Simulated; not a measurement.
# Magnetic state of CaMn2As2 from several starts, part 2 of 2

Wanted: the moments of CaMn2As2 and the energy of each order that was tried.

Plane-wave spin-polarised DFT; first run at PBE; each input names its own settings.

So far, largest site moment (μB): step 2 (order 1, typed as ferro ++) 2.53; step 3 (order 2, typed as antiferro +−) 3.15; step 4 (run 3 (antiferro q=(0,1/2,0) +−−+)) 3.16; step 5 (run 4 (antiferro q=(0,1/2,1/2) +−+−)) 2.91.

## 6. Order 5, typed as antiferro q=(0,1/2,1/2) +−−+

Level of this step: PBE; plane-wave spin-polarised DFT, collinear, default PAW files, self-consistent single point.

This order needs a doubled cell of 10 atoms.

input.yaml reads:

```yaml
crystal:
  lattice:
    - [4.0003377127, 0.0, 0.0]
    - [-4.0003377128, 6.9287881658, 0.0]
    - [-2.0001688564, 3.4643940829, 6.995535]
  atoms:
    - { symbol: Ca, position: [0.0, 0.0, 0.0] }
    - { symbol: Ca, position: [0.0, 0.5, 0.0] }
    - { symbol: Mn, position: [0.33333333, 0.025398835, 0.615869], spin: 3.5 }
    - { symbol: Mn, position: [0.33333333, 0.525398835, 0.615869], spin: -3.5 }
    - { symbol: Mn, position: [0.66666667, 0.974601165, 0.384131], spin: -3.5 }
    - { symbol: Mn, position: [0.66666667, 0.474601165, 0.384131], spin: 3.5 }
    - { symbol: As, position: [0.66666667, 0.802117165, 0.729099] }
    - { symbol: As, position: [0.66666667, 0.302117165, 0.729099] }
    - { symbol: As, position: [0.33333333, 0.197882835, 0.270901] }
    - { symbol: As, position: [0.33333333, 0.697882835, 0.270901] }
magnetization:
  spin_polarized: true
kpoints:
  mp_grid: { grid: [10, 10, 10] }
hamiltonian:
  xc: pbe
scf:
  occupations: { method: fermi_dirac, width: 0.1 }
  lower_state_search: "off"
checkpoint:
  write: ground.run
  compress: false
  write_wavefunctions: false
  write_every: 100000
```

Run with:

```bash
$ dft run input.yaml --threads 4 --pin off --max-ram 8192MiB --backend cpu --events-out ev --progress --plain --runs-dir out
```

Numbers of over 12 decimals in the logs are rounded to 6 here.

What it wrote:

```text
[...]
Crystal: 10 atoms, lattice volume = 193.899 Å³
Basis set: ecut = 420 eV, 3823 PW (Γ)
Bands: 93, of which v1, the nominal top of the filled ones, is band 70 counted from 1 (69 counted from 0)
Symmetry: 4 space group operations
[...]
k-points: 282 of 1000
[...]
Starting moments: Σ|m| = 14 μB on 4 of 10 sites
[...]
Free energy (F): -38658.864605 eV
[...]
Internal energy: -38658.704940 eV  (E = F + TS)
E sigma→0 (E₀):  -38658.784772 eV
Entropy (-TS):   -0.159665 eV (-15.967 meV/atom)
Fermi energy:    11.341275 eV
[...]
[key lines of the parts left out:]
SCF converged after 14 iterations
Magnetization: 0.0000 μB (70.0000 up, 70.0000 down)
```

The job ended after 83 s (4 threads of Arm Neoverse V2, shared host; peak memory 4.7 GiB; 5.5 min of CPU time).

The run ends antiferromagnetic, with moments up to 3.17 μB, 49.2 meV an atom below the first run in free energy.

## 7. Start 6: antiferro q=(0,0,1/2) +−−+

This order needs a doubled cell of 10 atoms.

This run holds the same structure in another cell (b 8.001 → 4.000 Å, c 8.059 → 13.991 Å, α 60.2 → 90.0°, β 104.4 → 90.0°).

input.yaml, the sections that differ from step 6:

```yaml
crystal:
  lattice:
    - [4.0003377127, 0.0, 0.0]
    - [-2.0001688564, 3.4643940829, 0.0]
    - [0.0, 0.0, 13.99107]
  atoms:
    - { symbol: Ca, position: [0.0, 0.0, 0.0] }
    - { symbol: Ca, position: [0.0, 0.0, 0.5] }
    - { symbol: Mn, position: [0.33333333, 0.66666667, 0.3079345], spin: 3.5 }
    - { symbol: Mn, position: [0.33333333, 0.66666667, 0.8079345], spin: -3.5 }
    - { symbol: Mn, position: [0.66666667, 0.33333333, 0.1920655], spin: -3.5 }
    - { symbol: Mn, position: [0.66666667, 0.33333333, 0.6920655], spin: 3.5 }
    - { symbol: As, position: [0.66666667, 0.33333333, 0.3645495] }
    - { symbol: As, position: [0.66666667, 0.33333333, 0.8645495] }
    - { symbol: As, position: [0.33333333, 0.66666667, 0.1354505] }
    - { symbol: As, position: [0.33333333, 0.66666667, 0.6354505] }
kpoints:
  mp_grid: { grid: [10, 10, 3] }
# magnetization, hamiltonian, scf, checkpoint: as in step 6
```

What it wrote:

```text
[...]
Crystal: 10 atoms, lattice volume = 193.899 Å³
Basis set: ecut = 420 eV, 3815 PW (Γ)
Bands: 93, of which v1, the nominal top of the filled ones, is band 70 counted from 1 (69 counted from 0)
Symmetry: 12 space group operations
[...]
k-points: 36 of 300
[...]
Starting moments: Σ|m| = 14 μB on 4 of 10 sites
[...]
Per-site moments (μB) at R_I (Å): [(-0.00597414, 1.232376), (0.00597414, 1.232376), (3.157479, 0.995460), (-3.157479, 0.995460), (-3.157479, 0.995460), (3.157479, 0.995460), (-0.012928, 0.995460), (0.012928, 0.995460), (0.012928, 0.995460), (-0.012928, 0.995460)]
Free energy (F): -38659.083319 eV
[...]
Internal energy: -38658.912820 eV  (E = F + TS)
E sigma→0 (E₀):  -38658.998069 eV
Entropy (-TS):   -0.170499 eV (-17.050 meV/atom)
Fermi energy:    11.463831 eV
[...]
[key lines of the parts left out:]
SCF converged after 14 iterations
Magnetization: 0.0000 μB (70.0000 up, 70.0000 down)
```

The job ended after 11 s (4 threads; peak memory 1.2 GiB; 42 s of CPU time).

The run ends antiferromagnetic, with moments up to 3.16 μB, 71.0 meV an atom below the first run in free energy.

## 8. The states side by side

Lowest of the starts tried; no proof of the ground state. Ranking, by row:

```tsv
typed order	final state	order kept	energy over the lowest (meV an atom)	energy (meV a magnetic atom)	largest moment (μB)	net moment (μB a cell)	atoms
antiferro +-	antiferromagnetic	yes	0	0	3.153	0	5
antiferro q=(0,0,1/2) +--+	antiferromagnetic	yes	6.019	15.05	3.157	0	10
antiferro q=(0,1/2,1/2) +--+	antiferromagnetic	yes	27.89	69.73	3.173	0	10
antiferro q=(0,1/2,0) +--+	antiferromagnetic	yes	31.32	78.3	3.163	0	10
antiferro q=(0,1/2,1/2) +-+-	antiferromagnetic	yes	56.17	140.4	2.915	0	10
ferro ++	ferromagnetic	yes	77.07	192.7	2.527	5.267	5
```

## 9. Check by the couplings

Couplings from a run on the lowest state (constrained moments), the nearest shells, then any above a tenth of the largest J:

```tsv
pair	distance (Å)	mean J (meV)	range within the shell (meV)
Mn–Mn	2.82	-37.1	0
Mn–Mn	4.00	-11.3	0
Mn–Mn	4.90	-2.31	0
Mn–Mn	5.85	-0.879	0
Mn–Mn	6.32	-0.822	0
Mn–Mn	6.93	-0.139	0
Mn–Mn	7.00	-0.00410	0
Mn–Mn	7.09	-1.97	0
```

With E = −Σ J e·e over ordered pairs, summed pair by pair out to 11.66 Å, the orders cost (meV a magnetic atom):

```tsv
typed order	self-consistent	from the couplings
antiferro +-	0.0	0.0
antiferro q=(0,0,1/2) +--+	15.0	14.6
antiferro q=(0,1/2,1/2) +--+	69.7	2.8
antiferro q=(0,1/2,0) +--+	78.3	6.4
antiferro q=(0,1/2,1/2) +-+-	140.4	70.1
ferro ++	192.7	260.9
```

## 10. Results

| Quantity | Value |
| --- | --- |
| lowest state found | antiferromagnetic (typed antiferro +−) |
| largest site moment in that state | 3.15 μB |
| net moment a cell in that state | 0 μB |
| next state | antiferromagnetic, 15.0 meV a magnetic atom higher |

Of the runs that finished, the antiferromagnetic state from the start «antiferro +−» lies lowest, with moments up to 3.15 μB, 15 meV a magnetic atom below the next, another antiferromagnetic state. A coupling run on the lowest state with moments reads a negative rotation (-6.3 meV a cell at q = (0.00, 0.25, 0.00) of its cell, a point of a coarse mesh), so another order, collinear or not, may lie lower; for orders in the ranking the self-consistent energies outweigh this reading. The couplings rank the orders otherwise than the self-consistent runs; why was not tested.

What this leaves open: The k meshes of the cells are not all equivalent, which blurs small differences. Only free energies at a smearing of 0.1 eV are compared; with states at the Fermi level the differences shift at zero width. Only 6 distinct collinear end states were compared; further patterns, canted and longer-period orders are not in the ranking. The cell is a computed entry of a database, at its computed volume; whether it is the phase that this substance takes at low temperature was not checked, so the results belong to this structure alone. The program's own search for lower states was off in the run that this rests on.

[Logs and program files are shortened in this print: banners, set-up blocks, solver, clock and traceback lines can be left out without a mark of their own.]

[Logs are printed without paths, hosts, clocks, repeated set-up lines and the standing remarks that a program may print on its own settings, such as how far it seeks lower states.]

[Hosts, paths, dates, database ids (printed as entryN), source tags and the programs' standing remarks are cut or masked in the printed files.]

[Where a cell is said to come from a database of computed structures, the database is the Materials Project.]
